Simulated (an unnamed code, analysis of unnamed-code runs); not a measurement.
# Migration in Li2O (Fm-3m): V_Li hop (2.3 Å), charge 0

Aim: the barrier of one jump in Li2O (Fm-3m) at charge 0: V_Li hop (2.3 Å). The model is a cell of 81 host atoms with 1 Li taken out; Li is the atom that moves.

Program: the unnamed code. Level of theory: plane-wave PAW DFT, PBEsol; nudged elastic band between two relaxed defect structures; PAW set soft_1. Results are calculated unless marked as measured.

### 1. Set-up

The cell holds 80 atoms: 53 Li and 27 O. Its edges and angles: a = 9.712 Å, b = 9.712 Å, c = 9.712 Å, α = 60.0°, β = 60.0°, γ = 60.0°. It derives from Li2O (space group Fm-3m). Nearest the centre at fractional (0.167, 0.667, 0.667): Li25 at 1.14 Å, O26 at 1.62 Å, O53 at 1.62 Å, Li16 at 2.56 Å, Li22 at 2.56 Å, Li43 at 2.56 Å, Li69 at 2.56 Å, Li49 at 2.56 Å.

The cell's shortest repeat is 9.7 Å.

### 2. Relaxation of the start point, charge 0

The ends come first: from an unrelaxed start the top is counted from too high an energy, and the barrier comes out too low. Small random displacements break the symmetry of the ideal sites, so that the defect can distort if it gains by it. The cell holds an odd number of electrons, so the run is spin-polarised with the moment held at 1 μB.

q0_M1.start/input.yaml reads:

```yaml
crystal:
  lattice:
    - [0.0, 6.86718926, 6.86718926]
    - [6.86718926, 0.0, 6.86718926]
    - [6.86718926, 6.86718926, 0.0]
  atoms:
    - { symbol: Li, position: [0.25, 0.25, 0.25] }
    - { symbol: Li, position: [0.08333333, 0.08333333, 0.08333333] }
    - { symbol: O, position: [0.0, 0.0, 0.0] }
    - { symbol: Li, position: [0.25, 0.25, 0.58333333] }
    - { symbol: Li, position: [0.08333333, 0.08333333, 0.41666667] }
    - { symbol: O, position: [0.0, 0.0, 0.33333333] }
    - { symbol: Li, position: [0.25, 0.25, 0.91666667] }
    - { symbol: Li, position: [0.08333333, 0.08333333, 0.75] }
    - { symbol: O, position: [0.0, 0.0, 0.66666667] }
    - { symbol: Li, position: [0.25, 0.58333333, 0.25] }
    - { symbol: Li, position: [0.08333333, 0.41666667, 0.08333333] }
    - { symbol: O, position: [0.0, 0.33333333, 0.0] }
    - { symbol: Li, position: [0.08333333, 0.41666667, 0.41666667] }
    - { symbol: O, position: [0.0, 0.33333333, 0.33333333] }
    - { symbol: Li, position: [0.25, 0.58333333, 0.91666667] }
    - { symbol: Li, position: [0.08333333, 0.41666667, 0.75] }
    - { symbol: O, position: [0.0, 0.33333333, 0.66666667] }
    - { symbol: Li, position: [0.25, 0.91666667, 0.25] }
    - { symbol: Li, position: [0.08333333, 0.75, 0.08333333] }
    - { symbol: O, position: [0.0, 0.66666667, 0.0] }
    - { symbol: Li, position: [0.25, 0.91666667, 0.58333333] }
    - { symbol: Li, position: [0.08333333, 0.75, 0.41666667] }
    - { symbol: O, position: [0.0, 0.66666667, 0.33333333] }
    - { symbol: Li, position: [0.25, 0.91666667, 0.91666667] }
    - { symbol: Li, position: [0.08333333, 0.75, 0.75] }
    - { symbol: O, position: [0.0, 0.66666667, 0.66666667] }
    - { symbol: Li, position: [0.58333333, 0.25, 0.25] }
    - { symbol: Li, position: [0.41666667, 0.08333333, 0.08333333] }
    - { symbol: O, position: [0.33333333, 0.0, 0.0] }
    - { symbol: Li, position: [0.58333333, 0.25, 0.58333333] }
    - { symbol: Li, position: [0.41666667, 0.08333333, 0.41666667] }
    - { symbol: O, position: [0.33333333, 0.0, 0.33333333] }
    - { symbol: Li, position: [0.58333333, 0.25, 0.91666667] }
    - { symbol: Li, position: [0.41666667, 0.08333333, 0.75] }
    - { symbol: O, position: [0.33333333, 0.0, 0.66666667] }
    - { symbol: Li, position: [0.58333333, 0.58333333, 0.25] }
    - { symbol: Li, position: [0.41666667, 0.41666667, 0.08333333] }
    - { symbol: O, position: [0.33333333, 0.33333333, 0.0] }
    - { symbol: Li, position: [0.58333333, 0.58333333, 0.58333333] }
    - { symbol: Li, position: [0.41666667, 0.41666667, 0.41666667] }
    - { symbol: O, position: [0.33333333, 0.33333333, 0.33333333] }
    - { symbol: Li, position: [0.58333333, 0.58333333, 0.91666667] }
    - { symbol: Li, position: [0.41666667, 0.41666667, 0.75] }
    - { symbol: O, position: [0.33333333, 0.33333333, 0.66666667] }
    - { symbol: Li, position: [0.58333333, 0.91666667, 0.25] }
    - { symbol: Li, position: [0.41666667, 0.75, 0.08333333] }
    - { symbol: O, position: [0.33333333, 0.66666667, 0.0] }
    - { symbol: Li, position: [0.58333333, 0.91666667, 0.58333333] }
    - { symbol: Li, position: [0.41666667, 0.75, 0.41666667] }
    - { symbol: O, position: [0.33333333, 0.66666667, 0.33333333] }
    - { symbol: Li, position: [0.58333333, 0.91666667, 0.91666667] }
    - { symbol: Li, position: [0.41666667, 0.75, 0.75] }
    - { symbol: O, position: [0.33333333, 0.66666667, 0.66666667] }
    - { symbol: Li, position: [0.91666667, 0.25, 0.25] }
    - { symbol: Li, position: [0.75, 0.08333333, 0.08333333] }
    - { symbol: O, position: [0.66666667, 0.0, 0.0] }
    - { symbol: Li, position: [0.91666667, 0.25, 0.58333333] }
    - { symbol: Li, position: [0.75, 0.08333333, 0.41666667] }
    - { symbol: O, position: [0.66666667, 0.0, 0.33333333] }
    - { symbol: Li, position: [0.91666667, 0.25, 0.91666667] }
    - { symbol: Li, position: [0.75, 0.08333333, 0.75] }
    - { symbol: O, position: [0.66666667, 0.0, 0.66666667] }
    - { symbol: Li, position: [0.91666667, 0.58333333, 0.25] }
    - { symbol: Li, position: [0.75, 0.41666667, 0.08333333] }
    - { symbol: O, position: [0.66666667, 0.33333333, 0.0] }
    - { symbol: Li, position: [0.91666667, 0.58333333, 0.58333333] }
    - { symbol: Li, position: [0.75, 0.41666667, 0.41666667] }
    - { symbol: O, position: [0.66666667, 0.33333333, 0.33333333] }
    - { symbol: Li, position: [0.91666667, 0.58333333, 0.91666667] }
    - { symbol: Li, position: [0.75, 0.41666667, 0.75] }
    - { symbol: O, position: [0.66666667, 0.33333333, 0.66666667] }
    - { symbol: Li, position: [0.91666667, 0.91666667, 0.25] }
    - { symbol: Li, position: [0.75, 0.75, 0.08333333] }
    - { symbol: O, position: [0.66666667, 0.66666667, 0.0] }
    - { symbol: Li, position: [0.91666667, 0.91666667, 0.58333333] }
    - { symbol: Li, position: [0.75, 0.75, 0.41666667] }
    - { symbol: O, position: [0.66666667, 0.66666667, 0.33333333] }
    - { symbol: Li, position: [0.91666667, 0.91666667, 0.91666667] }
    - { symbol: Li, position: [0.75, 0.75, 0.75] }
    - { symbol: O, position: [0.66666667, 0.66666667, 0.66666667] }
basis:
  ecutwfc: 420
  xc_grid: 2
hamiltonian:
  xc: pbesol
  pseudopotentials: { kind: paw, paw: { folder: soft_1 }, xc_functional: pbe }
kpoints:
  mp_grid: { grid: [1, 1, 1], shift: [0.25, 0.25, 0.25] }
magnetization:
  spin_polarized: true
  initial_magnetization: 1
  spin_locking: { lock_magnetization: hard }
scf:
  occupations: { method: fixed }
  max_iter: 120
output:
  forces: true
relax:
  f_tol: 0.02
  max_steps: 70
  random_displacement: { amplitude: 0.03, seed: 2232 }
```

Command:

```console
$ dft run input.yaml --threads 4 --pin off --max-ram 8478MiB --backend cpu --events-out ev --progress --plain --runs-dir out
```

Numbers of over 12 decimals in the logs are rounded to 6 here.

The log of the run:

```text
[... repeated set-up lines and file paths are left out, and long positions are rounded to six places ...]
The last accepted step is kept in <dir> (removed where the run ends without a failure and the disk answers)
Engine: dft, aarch64-unknown-linux-gnu
Pseudopotentials: kind: paw
Pseudopotential: Li, paw, valence charge 3, recommended cutoff 420 eV (normal), soft_1/Li.paw
Pseudopotential: O, paw, valence charge 6, recommended cutoff 420 eV (normal), soft_1/O.paw
Functional definition: PBEsol
  exchange = pbesol_x
  correlation = pbesol_c
Crystal: 80 atoms, lattice volume = 647.690 Å³
Basis set: ecut = 420 eV, 12627 PW (Γ), exchange–correlation on 144×144×144 points (8 copies of the dense FFT grid, shifted against one another)
Bands: 241, of which v1, the nominal top of the filled ones, is band 161 counted from 1 (160 counted from 0)
Symmetry: 1 space group operations
k-points: 1
Non-local potential: Li, projectors of the file, l = 0: 3, l = 1: 2, l = 2: 1
Non-local potential: O, projectors of the file, l = 0: 2, l = 1: 2, l = 2: 1
PAW form: soft (Blöchl's): semilocal exchange-correlation on the pseudo side does not see the compensation charge
PAW frozen core: O, regenerated for the run's functional, and the local potential with it (the file was generated under x = pbe(κ = 0.804, μ = 0.219515), c = pbe(β = 0.066725))
PAW one-centre angular grid: Li, 110 points (default); XC on 64 Gauss nodes
PAW one-centre angular grid: O, 110 points (default); XC on 64 Gauss nodes
Initial density: superposition of atomic densities (chi_scale 0.1, normalization cell, long waves kept (reshape's long-wave potential 0.16 eV rms))
Starting moments: Σ|m| = 1 μB on 80 of 80 sites
Initial wavefunctions: pseudopotential atomic-orbital guess
Functional: x = pbesol(κ = 0.804, μ = 0.123457), c = pbesol(β = 0.046)
SCF iter   1: F=—  HF=-25978.575449 eV  |F-HF|=—  |Δ(HF+E_count)|=         —  Δρ=3.24e-2 (↑2.37e-2 ↓3.24e-2)  dr2=1.55e1  dr2_m=5.17e-1  M=1.000 μB ∫|m|=1.027 μB  β_m=0.30  ethr=3.10e-3  ⟨swp⟩=4.0  Hψ=1590  notcnv=0  defer=152
preconditioner: auto → Resta (q_TF=auto, 2.427 Å⁻¹)  ε∞=2.9  [insulator: Δε(μ)=0.191 eV  Ē_g=15.463 eV  n_scr=168 (ndim 8)  ℏωp=21.4 eV  f_vac=0.000  ε∞_Penn≈2.9]
spin=Collinear: Resta preconditioning applied to the charge; magnetization (m = ρ↑ − ρ↓) channel mixes plain (no charge-response kernel on spin).
SCF iter   2: F=—  HF=-25978.122722 eV  |F-HF|=—  |Δ(HF+E_count)|=   4.53e-1  Δρ=2.62e-2 (↑1.81e-2 ↓2.62e-2)  dr2=9.91e0  dr2_m=4.31e-1  M=1.000 μB ∫|m|=1.046 μB  β_m=0.44  ethr=3.10e-3  ⟨swp⟩=2.0  Hψ=510  notcnv=0  defer=154
SCF iter   3: F=—  HF=-25979.086622 eV  |F-HF|=—  |Δ(HF+E_count)|=   9.64e-1  Δρ=2.34e-2 (↑1.29e-2 ↓2.34e-2)  dr2=7.71e0  dr2_m=4.16e-1  M=1.000 μB ∫|m|=1.071 μB  β_m=0.47  ethr=3.09e-3  ⟨swp⟩=2.5  Hψ=696  notcnv=0  defer=153
SCF iter   4: F=—  HF=-25979.167799 eV  |F-HF|=—  |Δ(HF+E_count)|=   8.12e-2  Δρ=1.78e-2 (↑3.51e-3 ↓1.78e-2)  dr2=3.17e0  dr2_m=4.21e-1  M=1.000 μB ∫|m|=1.128 μB  β_m=0.45  ethr=2.40e-3  ⟨swp⟩=2.0  Hψ=545  notcnv=0  defer=152
SCF iter   5: F=—  HF=-25979.122559 eV  |F-HF|=—  |Δ(HF+E_count)|=   4.52e-2  Δρ=1.42e-2 (↑3.76e-3 ↓1.42e-2)  dr2=2.06e0  dr2_m=2.43e-1  M=1.000 μB ∫|m|=1.120 μB  β_m=0.39  ethr=9.86e-4  ⟨swp⟩=2.0  Hψ=502  notcnv=0  defer=154
SCF iter   6: F=—  HF=-25978.994476 eV  |F-HF|=—  |Δ(HF+E_count)|=   1.28e-1  Δρ=9.38e-3 (↑2.07e-3 ↓9.38e-3)  dr2=7.88e-1  dr2_m=1.13e-1  M=1.000 μB ∫|m|=1.116 μB  β_m=0.43  ethr=6.42e-4  ⟨swp⟩=2.0  Hψ=334  notcnv=0  defer=152
SCF iter   7: F=—  HF=-25978.996611 eV  |F-HF|=—  |Δ(HF+E_count)|=   2.14e-3  Δρ=1.65e-2 (↑1.12e-3 ↓1.65e-2)  dr2=2.48e0  dr2_m=4.02e-1  M=1.000 μB ∫|m|=1.138 μB  β_m=0.35  ethr=2.45e-4  ⟨swp⟩=2.0  Hψ=499  notcnv=0  defer=154  recentre
SCF iter   8: F=—  HF=-25978.978694 eV  |F-HF|=—  |Δ(HF+E_count)|=   1.79e-2  Δρ=7.10e-3 (↑1.20e-3 ↓7.10e-3)  dr2=4.25e-1  dr2_m=7.15e-2  M=1.000 μB ∫|m|=1.123 μB  β_m=0.39  ethr=2.45e-4  ⟨swp⟩=2.0  Hψ=499  notcnv=0  defer=154
SCF iter   9: F=—  HF=-25979.037580 eV  |F-HF|=—  |Δ(HF+E_count)|=   5.89e-2  Δρ=1.34e-2 (↑5.29e-4 ↓1.34e-2)  dr2=1.50e0  dr2_m=2.56e-1  M=1.000 μB ∫|m|=1.150 μB  β_m=0.28  ethr=1.32e-4  ⟨swp⟩=2.0  Hψ=499  notcnv=0  defer=157  recentre
SCF iter  10: F=—  HF=-25978.979710 eV  |F-HF|=—  |Δ(HF+E_count)|=   5.79e-2  Δρ=8.74e-3 (↑6.48e-4 ↓8.74e-3)  dr2=6.03e-1  dr2_m=1.13e-1  M=1.000 μB ∫|m|=1.131 μB  β_m=0.64  ethr=1.32e-4  ⟨swp⟩=2.0  Hψ=337  notcnv=0  defer=155
SCF iter  11: F=—  HF=-25978.981556 eV  |F-HF|=—  |Δ(HF+E_count)|=   1.85e-3  Δρ=7.90e-3 (↑5.97e-4 ↓7.90e-3)  dr2=4.70e-1  dr2_m=9.22e-2  M=1.000 μB ∫|m|=1.138 μB  β_m=0.47  ethr=1.32e-4  ⟨swp⟩=1.5  Hψ=331  notcnv=0  defer=152
SCF iter  12: F=—  HF=-25978.984033 eV  |F-HF|=—  |Δ(HF+E_count)|=   2.48e-3  Δρ=9.36e-3 (↑2.21e-4 ↓9.36e-3)  dr2=6.91e-1  dr2_m=1.30e-1  M=1.000 μB ∫|m|=1.143 μB  β_m=0.47  ethr=1.32e-4  ⟨swp⟩=1.0  Hψ=330  notcnv=0  defer=152
SCF iter  13: F=—  HF=-25978.982700 eV  |F-HF|=—  |Δ(HF+E_count)|=   1.33e-3  Δρ=7.24e-3 (↑3.32e-4 ↓7.24e-3)  dr2=4.23e-1  dr2_m=7.67e-2  M=1.000 μB ∫|m|=1.136 μB  β_m=0.42  ethr=1.32e-4  ⟨swp⟩=1.0  Hψ=330  notcnv=0  defer=152
SCF iter  14: F=—  HF=-25978.976280 eV  |F-HF|=—  |Δ(HF+E_count)|=   6.42e-3  Δρ=6.36e-3 (↑8.37e-5 ↓6.36e-3)  dr2=3.08e-1  dr2_m=6.00e-2  M=1.000 μB ∫|m|=1.136 μB  β_m=0.05  ethr=1.32e-4  ⟨swp⟩=1.0  Hψ=330  notcnv=0  defer=152
SCF iter  15: F=—  HF=-25978.974809 eV  |F-HF|=—  |Δ(HF+E_count)|=   1.47e-3  Δρ=6.01e-3 (↑2.88e-4 ↓6.01e-3)  dr2=2.81e-1  dr2_m=5.33e-2  M=1.000 μB ∫|m|=1.136 μB  β_m=0.44  ethr=9.60e-5  ⟨swp⟩=1.0  Hψ=330  notcnv=0  defer=152
SCF iter  16: F=—  HF=-25979.026583 eV  |F-HF|=—  |Δ(HF+E_count)|=   5.18e-2  Δρ=1.78e-2 (↑8.16e-4 ↓1.78e-2)  dr2=2.95e0  dr2_m=4.43e-1  M=1.000 μB ∫|m|=1.169 μB  β_m=0.25  ethr=8.74e-5  ⟨swp⟩=2.0  Hψ=496  notcnv=0  defer=156  recentre
SCF iter  17: F=—  HF=-25978.973127 eV  |F-HF|=—  |Δ(HF+E_count)|=   5.35e-2  Δρ=5.98e-3 (↑1.15e-4 ↓5.98e-3)  dr2=2.75e-1  dr2_m=5.31e-2  M=1.000 μB ∫|m|=1.137 μB  β_m=0.62  ethr=8.74e-5  ⟨swp⟩=2.0  Hψ=581  notcnv=0  defer=154
SCF iter  18: F=—  HF=-25978.975221 eV  |F-HF|=—  |Δ(HF+E_count)|=   2.09e-3  Δρ=8.86e-3 (↑1.54e-4 ↓8.86e-3)  dr2=6.20e-1  dr2_m=1.15e-1  M=1.000 μB ∫|m|=1.141 μB  β_m=0.38  ethr=8.58e-5  ⟨swp⟩=1.0  Hψ=330  notcnv=0  defer=152
SCF iter  19: F=—  HF=-25978.970918 eV  |F-HF|=—  |Δ(HF+E_count)|=   4.30e-3  Δρ=6.02e-3 (↑7.11e-5 ↓6.02e-3)  dr2=2.78e-1  dr2_m=5.36e-2  M=1.000 μB ∫|m|=1.140 μB  β_m=0.69  ethr=8.58e-5  ⟨swp⟩=1.0  Hψ=330  notcnv=0  defer=152
[...]
SCF 1 converged in 87 iterations: F = -25978.967327 eV  dr2 = 4.24e-8
  greatest PAW one-centre occupation: 1.000 electrons in one spin orbital (limit 2), on the Li atom at site 0 (counted from 0), in its partial waves of l = 0
relax step   1: F+E_penalty+E_count = -25978.96732688 eV  Δ(F+E_penalty+E_count) = +0.000e0 eV  max|allowed force component| = 8.938e-1 eV/Å  Δτ_max = 0.0000 Å  (87 SCF iters, dr2 threshold 1.00e-5 eV, accepted)
[... the SCF cycles and remarks between the steps are left out from here to the last step ...]
relax step   2: F+E_penalty+E_count = -25979.56755613 eV  Δ(F+E_penalty+E_count) = -6.002e-1 eV  max|allowed force component| = 6.160e-1 eV/Å  Δτ_max = 0.0932 Å  (42 SCF iters, dr2 threshold 4.99e-5 eV, accepted)
relax step   3: F+E_penalty+E_count = -25979.95426316 eV  Δ(F+E_penalty+E_count) = -3.867e-1 eV  max|allowed force component| = 1.476e-1 eV/Å  Δτ_max = 0.1948 Å  (11 SCF iters, dr2 threshold 2.37e-5 eV, accepted)
relax step   4: F+E_penalty+E_count = -25979.98459038 eV  Δ(F+E_penalty+E_count) = -3.033e-2 eV  max|allowed force component| = 4.015e-2 eV/Å  Δτ_max = 0.0376 Å  (12 SCF iters, dr2 threshold 1.36e-6 eV, accepted)
relax step   5: F+E_penalty+E_count = -25979.98578194 eV  Δ(F+E_penalty+E_count) = -1.192e-3 eV  max|allowed force component| = 2.251e-2 eV/Å  Δτ_max = 0.0161 Å  (11 SCF iters, accepted)
relax step   6: F+E_penalty+E_count = -25979.98703766 eV  Δ(F+E_penalty+E_count) = -1.256e-3 eV  max|allowed force component| = 3.501e-3 eV/Å  Δτ_max = 0.0059 Å  (11 SCF iters, accepted)
SCF iter   1: F=—  HF=-25979.986378 eV  |F-HF|=—  |Δ(HF+E_count)|=         —  Δρ=3.47e-5 (↑2.63e-5 ↓3.47e-5)  dr2=2.40e-5  dr2_m=4.32e-7  M=1.000 μB ∫|m|=1.158 μB  β_m=0.30  ethr=4.87e-8  ⟨swp⟩=2.0  Hψ=721  notcnv=0  defer=157
SCF iter   2: F=—  HF=-25979.987046 eV  |F-HF|=—  |Δ(HF+E_count)|=   6.68e-4  Δρ=2.12e-5 (↑1.77e-5 ↓2.12e-5)  dr2=7.41e-6  dr2_m=1.25e-7  M=1.000 μB ∫|m|=1.158 μB  β_m=0.41  ethr=7.49e-9  ⟨swp⟩=1.0  Hψ=498  notcnv=0  defer=152
SCF iter   3: F=—  HF=-25979.987046 eV  |F-HF|=—  |Δ(HF+E_count)|=   8.91e-8  Δρ=1.38e-5 (↑9.54e-6 ↓1.38e-5)  dr2=3.00e-6  dr2_m=1.04e-7  M=1.000 μB ∫|m|=1.158 μB  β_m=0.43  ethr=2.31e-9  ⟨swp⟩=2.0  Hψ=489  notcnv=0  defer=152
SCF iter   4: F=—  HF=-25979.987046 eV  |F-HF|=—  |Δ(HF+E_count)|=   5.51e-8  Δρ=8.44e-6 (↑3.59e-6 ↓8.44e-6)  dr2=9.16e-7  dr2_m=6.72e-8  M=1.000 μB ∫|m|=1.158 μB  β_m=0.37  ethr=9.33e-10  ⟨swp⟩=2.0  Hψ=488  notcnv=0  defer=152
SCF iter   5: F=—  HF=-25979.987046 eV  |F-HF|=—  |Δ(HF+E_count)|=   5.81e-8  Δρ=2.98e-6 (↑1.52e-6 ↓2.98e-6)  dr2=1.18e-7  dr2_m=1.27e-8  M=1.000 μB ∫|m|=1.158 μB  β_m=0.38  ethr=2.85e-10  ⟨swp⟩=2.5  Hψ=496  notcnv=0  defer=152
iter 6 did not close the SCF: its close was put off for a magnetic moment that had not settled (scf_convergence_deferred on its scf_iter line)
SCF iter   6: F=-25979.987046 eV  HF=-25979.987046 eV  |F-HF|=5.91e-9  |Δ(HF+E_count)|=   7.02e-9  Δρ=1.07e-6 (↑9.74e-7 ↓1.07e-6)  dr2=2.07e-8  dr2_m=2.05e-9  M=1.000 μB ∫|m|=1.158 μB  β_m=0.51  ethr=3.12e-11  ⟨swp⟩=2.5  Hψ=840  notcnv=0
SCF iter   7: F=-25979.987046 eV  HF=-25979.987046 eV  |F-HF|=2.61e-9  |Δ(HF+E_count)|=  4.73e-11  Δρ=5.60e-7 (↑3.32e-7 ↓5.60e-7)  dr2=4.49e-9  dr2_m=2.18e-10  M=1.000 μB ∫|m|=1.158 μB  ethr=6.44e-12  ⟨swp⟩=1.0  Hψ=989  notcnv=0
SCF 7 converged in 7 iterations: F = -25979.987046 eV  dr2 = 4.49e-9
relax step   7: F+E_penalty+E_count = -25979.98704567 eV  Δ(F+E_penalty+E_count) = -8.008e-6 eV  max|allowed force component| = 2.488e-3 eV/Å  Δτ_max = 0.0008 Å  (7 SCF iters, accepted)
NSCF: frozen V_eff on 1 k-points
the band table was solved once a step of the walk had ended and its energy, with any forces and stress, was formed, with the checks that follow a solve (2328 applications of the Hamiltonian). They found nothing against the state; [...]
SCF converged after 7 iterations
Stability checked in part: among states of this total moment the steps that led to this state did not find it unstable. No probe was made; neither looks for a lower state of another moment (fixed_total_moment; see scf.lower_state_search)
Magnetization: 1.0000 μB (161.0000 up, 160.0000 down)
Absolute magnetization: 1.1559 μB (∫|ρ↑−ρ↓|, with the PAW one-centre terms)
Spin contamination: 0.0007 ħ² per cell (⟨S²⟩ above its minimum at these occupations)
Per-site moments (μB) at R_I (Å): [(-8.587715341890158e-5, 0.808567), (-0.000219629, 0.816761), (0.022161, 0.807346), [... 77 left out ...]
Free energy (F): -25979.987046 eV
Harris-Foulkes:  -25979.987046 eV  (|F-HF|=2.61e-9)
Internal energy: -25979.987046 eV  (E = F + TS)
E sigma→0 (E₀):  -25979.987046 eV
Fermi energy:    2.828566 (↑ 2.796865, ↓ 2.828566) eV
--- Per-component energies (eV) ---
  E_band       = -4564.756528
  E_kinetic    = 5505.327434
  E_local      = -15526.241178  (includes V_loc(G=0)·N_el)
  E_nonlocal   = 408.395372
  E_hartree    = 5112.313122
  E_xc         = -2430.924898
  E_vxc        = -3129.334437  (∫ρ·V_xc dr)
  E_paw        = -5440.926102  (= ΣΔE_a)
  E_vpaw       = -2047.566416  (= ΣTr[D̂ρ^β])
  E_aug_tail   = 0.036502  (compensation charges beyond the density's cutoff)
  E_ewald      = -13608.920070
  E_core_change = 0.952774  (= ΣΔE_core)
  E_smearing   = -0.000000  (= −TS)
  E_closure    = -0.000000  (closes the sum)
  Σ components = -25979.987046   (vs F -25979.987046, Δ=0.00e0)
--- Forces (eV/Å), atoms counted from 1 ---
  atom   1  Li    -0.00040739     0.00081712     0.00020671
  atom   2  Li     0.00056210    -0.00040891     0.00036348
  [... 12 atoms left out ...]
  atom  15  Li    -0.00047384    -0.00045927     0.00002704
  atom  16  Li     0.00013497    -0.00023275     0.00062163
  [... 5 atoms left out ...]
  atom  22  Li    -0.00012571     0.00062327    -0.00024144
  [... 2 atoms left out ...]
  atom  25  Li    -0.00048541    -0.00035161    -0.00063496
  atom  26  O      0.00092401     0.00080012     0.00058101
  [... 16 atoms left out ...]
  atom  43  Li    -0.00014492    -0.00087400    -0.00040950
  [... 5 atoms left out ...]
  atom  49  Li    -0.00026724    -0.00041878    -0.00045758
  [... 3 atoms left out ...]
  atom  53  O     -0.00097830     0.00009944    -0.00012183
  [... 15 atoms left out ...]
  atom  69  Li    -0.00094175    -0.00006406     0.00041190
  [... 5 atoms left out ...]
  atom  75  Li    -0.00074517     0.00068616    -0.00034412
  [... 5 atoms left out ...]
  max |Σ_I F_I| component: 7.03e-6 eV/Å
--- Band table (eV) ---
  k-point 0 ↑: bands = ["-39.4039", "-39.3642", "-39.3531", "-39.3472", [... 233 left out ...] "16.0704", "16.0898", "16.1086", "16.2022"]
  k-point 0 ↓: bands = ["-39.4048", "-39.3651", "-39.3541", "-39.3480", [... 233 left out ...] "16.0854", "16.1003", "16.1184", "16.2152"]
--- Relaxed structure (7 steps of the walk, 7 accepted, 0 SCFs on fresh bases) ---
  F+E_penalty+E_count = -25979.98704567 eV   max|allowed force component| = 2.488e-3 eV/Å
  atoms:
    - { symbol: Li, position: [0.247418, 0.251515, 0.250579] }
    - { symbol: Li, position: [0.082647, 0.083315, 0.084253] }
    [... 12 atoms left out ...]
    - { symbol: Li, position: [0.251696, 0.585932, 0.915782] }
    - { symbol: Li, position: [0.098592, 0.431186, 0.735270] }
    [... 5 atoms left out ...]
    - { symbol: Li, position: [0.101402, 0.731437, 0.434657] }
    [... 2 atoms left out ...]
    - { symbol: Li, position: [0.100552, 0.732273, 0.733805] }
    - { symbol: O, position: [-0.015179, 0.671467, 0.672031] }
    [... 16 atoms left out ...]
    - { symbol: Li, position: [0.400998, 0.432304, 0.734245] }
    [... 5 atoms left out ...]
    - { symbol: Li, position: [0.400556, 0.732260, 0.433809] }
    [... 3 atoms left out ...]
    - { symbol: O, position: [0.338694, 0.671639, 0.671960] }
    [... 15 atoms left out ...]
    - { symbol: Li, position: [0.913465, 0.585878, 0.915966] }
    [... 5 atoms left out ...]
    - { symbol: Li, position: [0.913993, 0.916319, 0.584924] }
    [... 5 atoms left out ...]
```

The job ended after 4.7 min (4 threads of Arm Neoverse V1, shared host; peak memory 1.9 GiB; 18 min of CPU time).

[end of part 1 of 4]

[Logs are printed without paths, hosts, clocks, repeated set-up lines and the standing remarks that a program may print on its own settings, such as how far it seeks lower states.]

[Hosts, paths, dates, database ids (printed as entryN), source tags and the programs' standing remarks are cut or masked in the printed files.]
